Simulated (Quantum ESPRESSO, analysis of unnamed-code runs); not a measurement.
# Calculated records

**Vibrations at N_F in SrMgF4 (Cmc2_1) from displaced atoms (Quantum ESPRESSO)**

The cell holds 48 atoms: 8 Sr, 8 Mg, 31 F and 1 N. Cell: a = 7.856 Å, b = 11.214 Å, c = 7.501 Å, α = 90.0°, β = 105.2°, γ = 90.0°. It derives from SrMgF4. Nearest the centre at fractional (0.601, 0.606, 0.404): N45 at 0.13 Å, Mg39 at 1.99 Å, Sr25 at 2.33 Å, Sr1 at 2.43 Å, Sr38 at 2.52 Å, F44 at 2.62 Å, F23 at 2.75 Å, F18 at 2.93 Å. The cell carries charge −1.

- method: Quantum ESPRESSO plane-wave DFT, PBEsol, GBRV 1.5 PBEsol potentials; relaxation of all atoms of a defect supercell at fixed charge in a uniform background (and 2 further levels or steps)
- program: Quantum ESPRESSO 7.5 and analysis of the unnamed code runs 0.2.0
- settings of one run: cutoff 612.256 eV, 200 bands, valence N: 5.0, F: 7.0, Sr: 10.0, Mg: 10.0 e, potential kinds N: us, F: us, Sr: us, Mg: us
- cost: 25 runs, 74 min in all on 4 MPI ranks of Arm Neoverse V2, shared host (the runs of this entry)
- notes: The cell carries charge −1 in a uniform background. The program’s warnings: negative rho. Limits: harmonic modes at zero temperature, one cell at the zone centre, and PBEsol’s own bond lengths, which move frequencies by a few per cent; hydrogen in a bridge or a short hydrogen bond is strongly anharmonic, and modes on the outer displaced atoms depend on the cut.
- atoms displaced: 4
- highest modes: 511, 447, 390, 346 cm⁻¹
- highest mode lies on: N45, share 0.83

The highest mode lies at 511 cm⁻¹, with a share of 0.83 on N45. In the relaxed cell the nearest neighbours of N45 are Mg39 at 2.08 Å, Sr25 at 2.33 Å and Sr38 at 2.40 Å.

[Hosts, paths, dates, database ids (printed as entryN), source tags and the programs' standing remarks are cut or masked in the printed files.]
